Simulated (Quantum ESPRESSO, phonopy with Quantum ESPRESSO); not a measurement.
# Grüneisen parameters and expansion of ZrO2 (Fm-3m), part 6 of 8

Which modes of ZrO2 drive its thermal expansion?

Quantum ESPRESSO 7.5; DFT LDA, scalar-relativistic, plane waves, PseudoDojo norm-conserving pseudopotentials.

So far. Step 5 (Born charges and dielectric tensor): The Born charges sum to zero within 1.9e-4 e; the rest is removed before use. Acoustic frequencies in this log differ from zero by the error of the sum rule, which ph.x does not impose. Step 6 (Forces on a displaced cell): At this level the gap is 3.36 eV on the k-mesh of the self-consistent run, which can miss the band edges.

The database entry behind the starting cell differs from later determinations by our own check (about 0.5 % short), so it need not match the best structure at ambient conditions.

## (8) Lattice dynamics at this volume, V/V0 1

This step: DFT LDA, scalar-relativistic, plane waves, PseudoDojo norm-conserving pseudopotentials (phonopy with Quantum ESPRESSO 4.10.0 / 7.5).

Elapsed: 7.3 min, on 8 threads of Arm Neoverse V1, shared host; 48 min of CPU time.

Numbers from this step:

```
point group                  : m-3m
highest frequency            : 694.7 cm⁻¹
lowest frequency on the path : -190.4 cm⁻¹
```

Phonopy, LO-TO term from ph.x's tensors. Phonon branches along the path, in cm⁻¹:

| point | branch 1 | branch 2 | branch 3 | branch 4 | branch 5 | branch 6 | branch 7 | branch 8 | branch 9 |
| --- | --- | --- | --- | --- | --- | --- | --- | --- | --- |
| Γ | 0 | 0 | 0 | 265 | 265 | 583 | 583 | 583 | 667 |
| halfway | 105 | 105 | 262 | 299 | 299 | 401 | 580 | 580 | 682 |
| X | -190 | 140 | 140 | 321 | 321 | 360 | 565 | 565 | 695 |
| halfway | -154 | 141 | 162 | 327 | 329 | 352 | 561 | 568 | 686 |
| U | 89 | 143 | 207 | 304 | 353 | 366 | 548 | 579 | 664 |
| jump to K | 89 | 143 | 207 | 304 | 353 | 366 | 548 | 579 | 664 |
| halfway | 133 | 135 | 224 | 287 | 415 | 494 | 500 | 594 | 633 |
| Γ | 0 | 0 | 0 | 265 | 265 | 583 | 583 | 583 | 667 |
| halfway | 113 | 113 | 191 | 348 | 348 | 546 | 546 | 550 | 633 |
| L | 128 | 128 | 269 | 410 | 410 | 517 | 518 | 518 | 596 |
| halfway | 138 | 206 | 262 | 313 | 323 | 456 | 504 | 610 | 617 |
| W | 144 | 197 | 208 | 263 | 263 | 474 | 474 | 632 | 635 |
| halfway | -110 | 142 | 182 | 294 | 330 | 380 | 542 | 586 | 678 |
| X | -190 | 140 | 140 | 321 | 321 | 360 | 565 | 565 | 695 |

The phonon branches as a text plot (rows in cm⁻¹):

```
    676 |******************          ****                    ****
    639 |                  ***  *****    ****          ******
    603 |                  **********        ***********   ***
    566 |******************        **********     ***         ***
    529 |  **              *     **         **********      **
    492 |    *              **  *                 **  ******
    455 |                     **                    ****** *
    418 |     **            **  *               ****        *
    381 |                 **                 ***    **       *
    344 |         *********      **         *        *       ****
    307 |     *********  **        **      *          *     *****
    271 |*******           *  *************     *************
    234 |                  ******            ***       *** **
    197 |    *           *****   **         *        **  **  *
    160 |  **     *   **********           *        *   *********
    123 |     ***********     *******       ************    * ***
     86 | *  *            *      *****   ***
     49 | ***                        *  *
     12 |*                            **
    -24 |                *
    -61 |
    -98 |                                                    *
   -135 |          **   *                                     *
   -172 |            ***                                       **
         Γ           X  U|K            Γ         L        W     X
```

The modes has structure finer than the step of the table below, so its rows give means over 50 cm⁻¹, whole bins alone (the curve runs from -194 to 725 cm⁻¹). Peaks (cm⁻¹: height): O 314.7: 0.0159, 580.8: 0.0290; Zr 135.4: 0.0423, 262.6: 0.0147.

Phonopy on the run's constants, 19x19x19 mesh, Gaussian sigma 6.6 cm⁻¹. The modes by wavenumber; means over each step; values in 1/cm⁻¹/cell:

| wavenumber (cm⁻¹) | O | Zr |
| --- | --- | --- |
| -150 | 3.7e-4 | 0 |
| -100 | 4.8e-4 | 0 |
| -50 | 2.1e-4 | 0 |
| 0 | 3.3e-5 | 1.7e-5 |
| 50 | 4.4e-4 | 6.1e-4 |
| 100 | 0.00119 | 0.00801 |
| 150 | 0.00172 | 0.0225 |
| 200 | 0.00272 | 0.00809 |
| 250 | 0.00554 | 0.0105 |
| 300 | 0.0137 | 0.00652 |
| 350 | 0.0118 | 0.00191 |
| 400 | 0.0110 | 2.9e-4 |
| 450 | 0.00877 | 1.9e-4 |
| 500 | 0.0105 | 5.7e-5 |
| 550 | 0.0162 | 5.9e-5 |
| 600 | 0.0208 | 3.0e-4 |
| 650 | 0.0122 | 8.8e-4 |
| 700 | 0.00235 | 1.0e-4 |

No LO-TO term. The modes at Γ (shares of kinetic energy by element, %):

| mode | frequency (cm⁻¹) | symmetry | Zr % | O % |
| --- | --- | --- | --- | --- |
| 1 | 0.0 | T1u | 74 | 26 |
| 2 | 0.0 | T1u | 74 | 26 |
| 3 | 0.0 | T1u | 74 | 26 |
| 4 | 265.4 | T1u | 26 | 74 |
| 5 | 265.4 | T1u | 26 | 74 |
| 6 | 265.4 | T1u | 26 | 74 |
| 7 | 583.0 | T2g | 0 | 100 |
| 8 | 583.0 | T2g | 0 | 100 |
| 9 | 583.0 | T2g | 0 | 100 |

Displacements in mode 6 (265.4 cm⁻¹), the largest set to 1:
```
Zr1 -0.35 -0.13 -0.02
O2   1.00  0.38  0.07
O3   1.00  0.38  0.07
```

Displacements in mode 9 (583.0 cm⁻¹), the largest set to 1:
```
Zr1  0.00  0.00  0.00
O2   0.65  0.12  1.00
O3  -0.65 -0.12 -1.00
```

The lowest frequency on the path is -190 cm⁻¹, so the cell is unstable here and gives no valid free energy.

The time given is that of the 2 pw.x runs on displaced cells behind this step.

## (9) Ground state at this cell, V/V0 1.015

A tight ground state at this cell gives the energy of this member; its pressure is the stress at this cutoff, which can carry an offset from the finite basis.

This step: DFT LDA, scalar-relativistic, plane waves, PseudoDojo norm-conserving pseudopotentials (Quantum ESPRESSO 7.5).

System of this step: ZrO2. The structure is cubic, space group Fm-3m (No. 225). Conventional cell: a = 5.049 Å, b = 5.049 Å, c = 5.049 Å, α = 90.00°, β = 90.00°, γ = 90.00°. Nearest to Zr lie 8 O at 2.19 Å. Nearest to O lie 4 Zr at 2.19 Å. Farther neighbours and most contacts between anions are not listed.

scf.in

```
&CONTROL
  calculation = 'scf'
  prefix      = 'x'
  outdir      = './tmp'
  pseudo_dir  = './pseudo'
  tprnfor     = .true.
  tstress     = .true.
/
&SYSTEM
  ibrav       = 0
  nat         = 3
  ntyp        = 2
  ecutwfc     = 84.0
  occupations = 'fixed'
  nbnd        = 14
/
&ELECTRONS
  conv_thr         = 1.0d-12
  mixing_beta      = 0.7
  electron_maxstep = 100
/
ATOMIC_SPECIES
 Zr     91.2240  Zr.upf
 O      15.9990  O.upf
CELL_PARAMETERS angstrom
     0.000000000    2.524581062    2.524581062
     2.524581062    0.000000000    2.524581062
     2.524581062    2.524581062    0.000000000
ATOMIC_POSITIONS crystal
 Zr     0.000000000   0.000000000   0.000000000
 O      0.250000000   0.250000000   0.250000000
 O      0.750000000   0.750000000   0.750000000
K_POINTS automatic
 8 8 8 0 0 0
```

On the command line:

```sh
$ OMP_NUM_THREADS=1 mpirun -n 8 pw.x -nk 8 -in scf.in > scf.out
```

The log of the run:

```text
[banner, memory and clock lines left out]
Program PWSCF v.7.5

     Message from routine setup:
     using ibrav=0 with symmetry is DISCOURAGED, use correct ibrav instead

     G-vector sticks info

     bravais-lattice index     =            0
     lattice parameter (alat)  =       6.7469  a.u.
     unit-cell volume          =     217.1674 (a.u.)^3
     number of atoms/cell      =            3
     number of atomic types    =            2
     number of electrons       =        24.00
[...]
atom    3 type  2   force =    -0.00000000   -0.00000000    0.00000000

     Total force =     0.000000     Total SCF correction =     0.000000

     Computing stress (Cartesian axis) and pressure

          total   stress  (Ry/bohr**3)                   (kbar)     P=      -39.35
[...]
0.00000000  -0.00026752   0.00000000            0.00      -39.35        0.00
   0.00000000   0.00000000  -0.00026752            0.00        0.00      -39.35

     XML data file, charge density, pseudopotentials, collected wavefunctions
[key lines of the parts left out:]
!    total energy              =    -167.86004831 Ry
convergence has been achieved in  16 iterations
```

Elapsed: 5.6 s, on 8 MPI ranks; 44 s of CPU time.

At this level the gap is 3.32 eV on the k-mesh of the self-consistent run, which can miss the band edges.

## (10) Zone-centre response

In a polar crystal the Born charges and ε∞ give the long-range dipole term that a finite supercell misses. They are those of this k-mesh and were not tested on a denser one; where the gap is small they converge slowly, and the LO modes with them.

ph.in

```
phonons
&INPUTPH
  prefix = 'x'
  outdir = './tmp'
  fildyn = 'x.dyn'
  tr2_ph = 1.0d-18
  epsil  = .true.
/
0.000000000 0.000000000 0.000000000
```

scf.in is that of step 9.

On the command line:

```sh
$ OMP_NUM_THREADS=1 mpirun -n 8 ph.x -nk 8 -in ph.in > ph.out
```

The log of the run:

```text
[banner, memory and clock lines left out]
Program PHONON v.7.5

     ./tmp/x.save/

     IMPORTANT: XC functional enforced from input :
     Exchange-correlation= PW
                           (   1   4   0   0   0   0   0)
     Any further DFT definition will be discarded
     Please, verify this is what you really want

     G-vector sticks info

     Reading collected, re-writing distributed wavefunctions in ./tmp/

     Number and degeneracy of irreps per q-point
       N         xq(1)         xq(2)         xq(3)   N irreps
[...]
freq (    1) =       0.036161 [THz] =       1.206217 [cm-1]
     freq (    2) =       0.036161 [THz] =       1.206217 [cm-1]
     freq (    3) =       0.036161 [THz] =       1.206217 [cm-1]
[...]
freq (    8) =      17.081575 [THz] =     569.780003 [cm-1]
     freq (    9) =      17.081575 [THz] =     569.780003 [cm-1]
 **************************************************************************

     Mode symmetry, O_h (m-3m)  point group:

     freq (   1-   3) =          1.2  [cm-1]   --> T_1u G_15  G_4- I
     freq (   4-   6) =        248.3  [cm-1]   --> T_1u G_15  G_4- I
     freq (   7-   9) =        569.8  [cm-1]   --> T_2g G_25' G_5+ R
```

Elapsed: 98 s, on 8 MPI ranks.

The Born charges sum to zero within 2.1e-4 e; the rest is removed before use. Acoustic frequencies in this log differ from zero by the error of the sum rule, which ph.x does not impose.

## (11) A displaced supercell

One atom (for the harmonic constants) or a pair of atoms (for the cubic ones) is moved by a few hundredths of an ångström; the forces on all atoms give a column of force constants. The threshold is tight because the forces are small.

System of this step: ZrO2. Symmetry: Imm2, No. 44, orthorhombic system. Conventional cell: a = 7.141 Å, b = 10.098 Å, c = 7.141 Å, α = 90.00°, β = 90.00°, γ = 90.00°. Nearest to Zr lie 8 O at 2.17 to 2.20 Å. Nearest to Zr lie 8 O at 2.19 Å. Zr has 8 O at 2.19 Å nearest. Nearest to O lie 4 Zr at 2.17 to 2.19 Å. Farther neighbours and most contacts between anions are not listed.

disp-00001.in

```
&CONTROL
  calculation = 'scf'
  prefix      = 'x'
  outdir      = './tmp'
  pseudo_dir  = './pseudo'
  tprnfor     = .true.
  disk_io     = 'none'
/
&SYSTEM
  ibrav       = 0
  nat         = 24
  ntyp        = 2
  ecutwfc     = 84.0
  occupations = 'fixed'
  nbnd        = 98
/
&ELECTRONS
  conv_thr         = 1.0d-11
  mixing_beta      = 0.7
  electron_maxstep = 100
/
ATOMIC_SPECIES
 Zr     91.2240  Zr.upf
 O      15.9990  O.upf
CELL_PARAMETERS angstrom
     0.000000000    5.049162124    5.049162124
     5.049162124    0.000000000    5.049162124
     5.049162124    5.049162124    0.000000000
ATOMIC_POSITIONS crystal
 Zr     0.002800888   0.000000000   0.000000000
 Zr     0.500000000   0.000000000   0.000000000
 Zr     0.000000000   0.500000000   0.000000000
 Zr     0.500000000   0.500000000   0.000000000
 Zr     0.000000000   0.000000000   0.500000000
 Zr     0.500000000   0.000000000   0.500000000
 Zr     0.000000000   0.500000000   0.500000000
 Zr     0.500000000   0.500000000   0.500000000
 O      0.125000000   0.125000000   0.125000000
 O      0.625000000   0.125000000   0.125000000
 O      0.125000000   0.625000000   0.125000000
 O      0.625000000   0.625000000   0.125000000
 O      0.125000000   0.125000000   0.625000000
 O      0.625000000   0.125000000   0.625000000
 O      0.125000000   0.625000000   0.625000000
 O      0.625000000   0.625000000   0.625000000
 O      0.375000000   0.375000000   0.375000000
 O      0.875000000   0.375000000   0.375000000
 O      0.375000000   0.875000000   0.375000000
 O      0.875000000   0.875000000   0.375000000
 O      0.375000000   0.375000000   0.875000000
 O      0.875000000   0.375000000   0.875000000
 O      0.375000000   0.875000000   0.875000000
 O      0.875000000   0.875000000   0.875000000
K_POINTS automatic
 3 3 3 0 0 0
```

On the command line:

```sh
$ OMP_NUM_THREADS=1 mpirun -n 4 pw.x -nk 4 -in disp-00001.in > disp-00001.out
```

The log of the run:

```text
[banner, memory and clock lines left out]
Program PWSCF v.7.5

     Message from routine setup:
     using ibrav=0 with symmetry is DISCOURAGED, use correct ibrav instead

     G-vector sticks info

     bravais-lattice index     =            0
     lattice parameter (alat)  =      13.4938  a.u.
     unit-cell volume          =    1737.3389 (a.u.)^3
     number of atoms/cell      =           24
     number of atomic types    =            2
     number of electrons       =       192.00
[...]
atom    1 type  1   force =     0.00000000   -0.00795048   -0.00795048
     atom    2 type  1   force =    -0.00000000    0.00495417    0.00495417
     atom    3 type  1   force =     0.00243292   -0.00246008    0.00252061
[...]
atom   23 type  2   force =     0.00038996    0.00046720    0.00046720
     atom   24 type  2   force =    -0.00054985    0.00028134    0.00028134

     Total force =     0.016131     Total SCF correction =     0.000003
     Message from routine punch:
     Nothing written, as per user request (disk_io='none')
[key lines of the parts left out:]
!    total energy              =   -1342.88015781 Ry
convergence has been achieved in  18 iterations
```

The job ended after 4.9 min (4 MPI ranks; 20 min of CPU time).

## (12) Phonons, V/V0 1.015

This step: DFT LDA, scalar-relativistic, plane waves, PseudoDojo norm-conserving pseudopotentials (phonopy with Quantum ESPRESSO 4.10.0 / 7.5).

Wall time 7.7 min (8 threads); 50 min of CPU time.

The lowest frequency on the path is -202 cm⁻¹, so the cell is unstable here and gives no valid free energy. The highest zone-centre mode (no LO–TO term) moved by -2.2 % for a volume change of +1.5 %.

The time given is that of the 2 pw.x runs on displaced cells behind this step.

## (13) Ground state at this cell, V/V0 0.985

A tight ground state at this cell gives the energy of this member; its pressure is the stress at this cutoff, which can carry an offset from the finite basis.

This step: DFT LDA, scalar-relativistic, plane waves, PseudoDojo norm-conserving pseudopotentials (Quantum ESPRESSO 7.5).

System of this step: ZrO2. The structure is cubic, space group Fm-3m (No. 225). Conventional cell: a = 4.999 Å, b = 4.999 Å, c = 4.999 Å, α = 90.00°, β = 90.00°, γ = 90.00°. Nearest to Zr lie 8 O at 2.16 Å. O has 4 Zr at 2.16 Å nearest. Farther neighbours and most contacts between anions are not listed.

scf.in: that of step 10 with these lines changed.

```diff
@@ -25,5 +25,5 @@
 CELL_PARAMETERS angstrom
-     0.000000000    2.524581062    2.524581062
-     2.524581062    0.000000000    2.524581062
-     2.524581062    2.524581062    0.000000000
+     0.000000000    2.499459186    2.499459186
+     2.499459186    0.000000000    2.499459186
+     2.499459186    2.499459186    0.000000000
 ATOMIC_POSITIONS crystal
```

On the command line:

```sh
$ OMP_NUM_THREADS=1 mpirun -n 8 pw.x -nk 8 -in scf.in > scf.out
```

The log of the run:

```text
[banner, memory and clock lines left out]
Program PWSCF v.7.5

     Message from routine setup:
     using ibrav=0 with symmetry is DISCOURAGED, use correct ibrav instead

     G-vector sticks info

     bravais-lattice index     =            0
     lattice parameter (alat)  =       6.6797  a.u.
     unit-cell volume          =     210.7486 (a.u.)^3
     number of atoms/cell      =            3
     number of atomic types    =            2
     number of electrons       =        24.00
[...]
atom    3 type  2   force =    -0.00000000   -0.00000000    0.00000000

     Total force =     0.000000     Total SCF correction =     0.000000

     Computing stress (Cartesian axis) and pressure

          total   stress  (Ry/bohr**3)                   (kbar)     P=       42.11
[...]
0.00000000   0.00028626   0.00000000            0.00       42.11        0.00
   0.00000000   0.00000000   0.00028626            0.00        0.00       42.11

     XML data file, charge density, pseudopotentials, collected wavefunctions
[key lines of the parts left out:]
!    total energy              =    -167.86001248 Ry
convergence has been achieved in  15 iterations
```

Run time: 5.3 s. Hardware: 8 MPI ranks; 42 s of CPU time.

The run ends at a pressure of 4.21 GPa.

## (14) Born charges and dielectric tensor

In a polar crystal the Born charges and ε∞ give the long-range dipole term that a finite supercell misses. They are those of this k-mesh and were not tested on a denser one; where the gap is small they converge slowly, and the LO modes with them.

ph.in is that of step 10.

scf.in is that of step 13.

On the command line:

```sh
$ OMP_NUM_THREADS=1 mpirun -n 8 ph.x -nk 8 -in ph.in > ph.out
```

The log of the run:

```text
[banner, memory and clock lines left out]
Program PHONON v.7.5

     ./tmp/x.save/

     IMPORTANT: XC functional enforced from input :
     Exchange-correlation= PW
                           (   1   4   0   0   0   0   0)
     Any further DFT definition will be discarded
     Please, verify this is what you really want

     G-vector sticks info

     Reading collected, re-writing distributed wavefunctions in ./tmp/

     Number and degeneracy of irreps per q-point
       N         xq(1)         xq(2)         xq(3)   N irreps
[...]
freq (    1) =       0.022325 [THz] =       0.744671 [cm-1]
     freq (    2) =       0.022325 [THz] =       0.744671 [cm-1]
     freq (    3) =       0.022325 [THz] =       0.744671 [cm-1]
[...]
freq (    8) =      17.878222 [THz] =     596.353303 [cm-1]
     freq (    9) =      17.878222 [THz] =     596.353303 [cm-1]
 **************************************************************************

     Mode symmetry, O_h (m-3m)  point group:

     freq (   1-   3) =          0.7  [cm-1]   --> T_1u G_15  G_4- I
     freq (   4-   6) =        281.8  [cm-1]   --> T_1u G_15  G_4- I
     freq (   7-   9) =        596.4  [cm-1]   --> T_2g G_25' G_5+ R
```

It took 97 s on 8 MPI ranks; 13 min of CPU time.

ε∞:

```
5.76 0.00 0.00
0.00 5.76 0.00
0.00 0.00 5.76
```

The Born charges sum to zero within 1.9e-4 e; the rest is removed before use. Acoustic frequencies in this log differ from zero by the error of the sum rule, which ph.x does not impose.

## (15) Forces on a displaced cell

One atom (for the harmonic constants) or a pair of atoms (for the cubic ones) is moved by a few hundredths of an ångström; the forces on all atoms give a column of force constants. The threshold is tight because the forces are small.

System of this step: ZrO2. Symmetry: Imm2, No. 44, orthorhombic system. Conventional cell: a = 7.070 Å, b = 9.998 Å, c = 7.070 Å, α = 90.00°, β = 90.00°, γ = 90.00°. Nearest to Zr lie 8 O at 2.15 to 2.18 Å. Nearest to Zr lie 8 O at 2.16 Å. Nearest to O lie 4 Zr at 2.15 to 2.16 Å. Farther neighbours and most contacts between anions are not listed.

disp-00001.in: that of step 11 with these lines changed.

```diff
@@ -25,7 +25,7 @@
 CELL_PARAMETERS angstrom
-     0.000000000    5.049162124    5.049162124
-     5.049162124    0.000000000    5.049162124
-     5.049162124    5.049162124    0.000000000
+     0.000000000    4.998918371    4.998918371
+     4.998918371    0.000000000    4.998918371
+     4.998918371    4.998918371    0.000000000
 ATOMIC_POSITIONS crystal
- Zr     0.002800888   0.000000000   0.000000000
+ Zr     0.002829039   0.000000000   0.000000000
  Zr     0.500000000   0.000000000   0.000000000
```

On the command line:

```sh
$ OMP_NUM_THREADS=1 mpirun -n 4 pw.x -nk 4 -in disp-00001.in > disp-00001.out
```

The log of the run:

```text
[banner, memory and clock lines left out]
Program PWSCF v.7.5

     Message from routine setup:
     using ibrav=0 with symmetry is DISCOURAGED, use correct ibrav instead

     G-vector sticks info

     bravais-lattice index     =            0
     lattice parameter (alat)  =      13.3595  a.u.
     unit-cell volume          =    1685.9890 (a.u.)^3
     number of atoms/cell      =           24
     number of atomic types    =            2
     number of electrons       =       192.00
[...]
atom    1 type  1   force =    -0.00000000   -0.00905431   -0.00905431
     atom    2 type  1   force =    -0.00000000    0.00516491    0.00516491
     atom    3 type  1   force =     0.00253917   -0.00254297    0.00262498
[...]
atom   23 type  2   force =     0.00011977    0.00072184    0.00072184
     atom   24 type  2   force =    -0.00030228    0.00051737    0.00051737

     Total force =     0.017586     Total SCF correction =     0.000010
     Message from routine punch:
     Nothing written, as per user request (disk_io='none')
[key lines of the parts left out:]
!    total energy              =   -1342.87984684 Ry
convergence has been achieved in  17 iterations
```

Elapsed: 4.5 min, on 4 MPI ranks.

## (16) Lattice dynamics at this volume, V/V0 0.985

This step: DFT LDA, scalar-relativistic, plane waves, PseudoDojo norm-conserving pseudopotentials (phonopy with Quantum ESPRESSO 4.10.0 / 7.5).

The job ended after 7.1 min (8 threads; 47 min of CPU time).

The lowest frequency on the path is -177 cm⁻¹, so the cell is unstable here and gives no valid free energy. The highest zone-centre mode (no LO–TO term) moved by +2.3 % for a volume change of -1.5 %.

The time given is that of the 2 pw.x runs on displaced cells behind this step.

[end of part 6 of 8]

[Logs are printed without paths, hosts, clocks, repeated set-up lines and the standing remarks that a program may print on its own settings, such as how far it seeks lower states.]

[Hosts, paths, dates, database ids (printed as entryN), source tags and the programs' standing remarks are cut or masked in the printed files.]

[A step with changed settings may run another functional than the one named; its input shows which.]

[Of the runs on displaced cells, only some may be shown.]
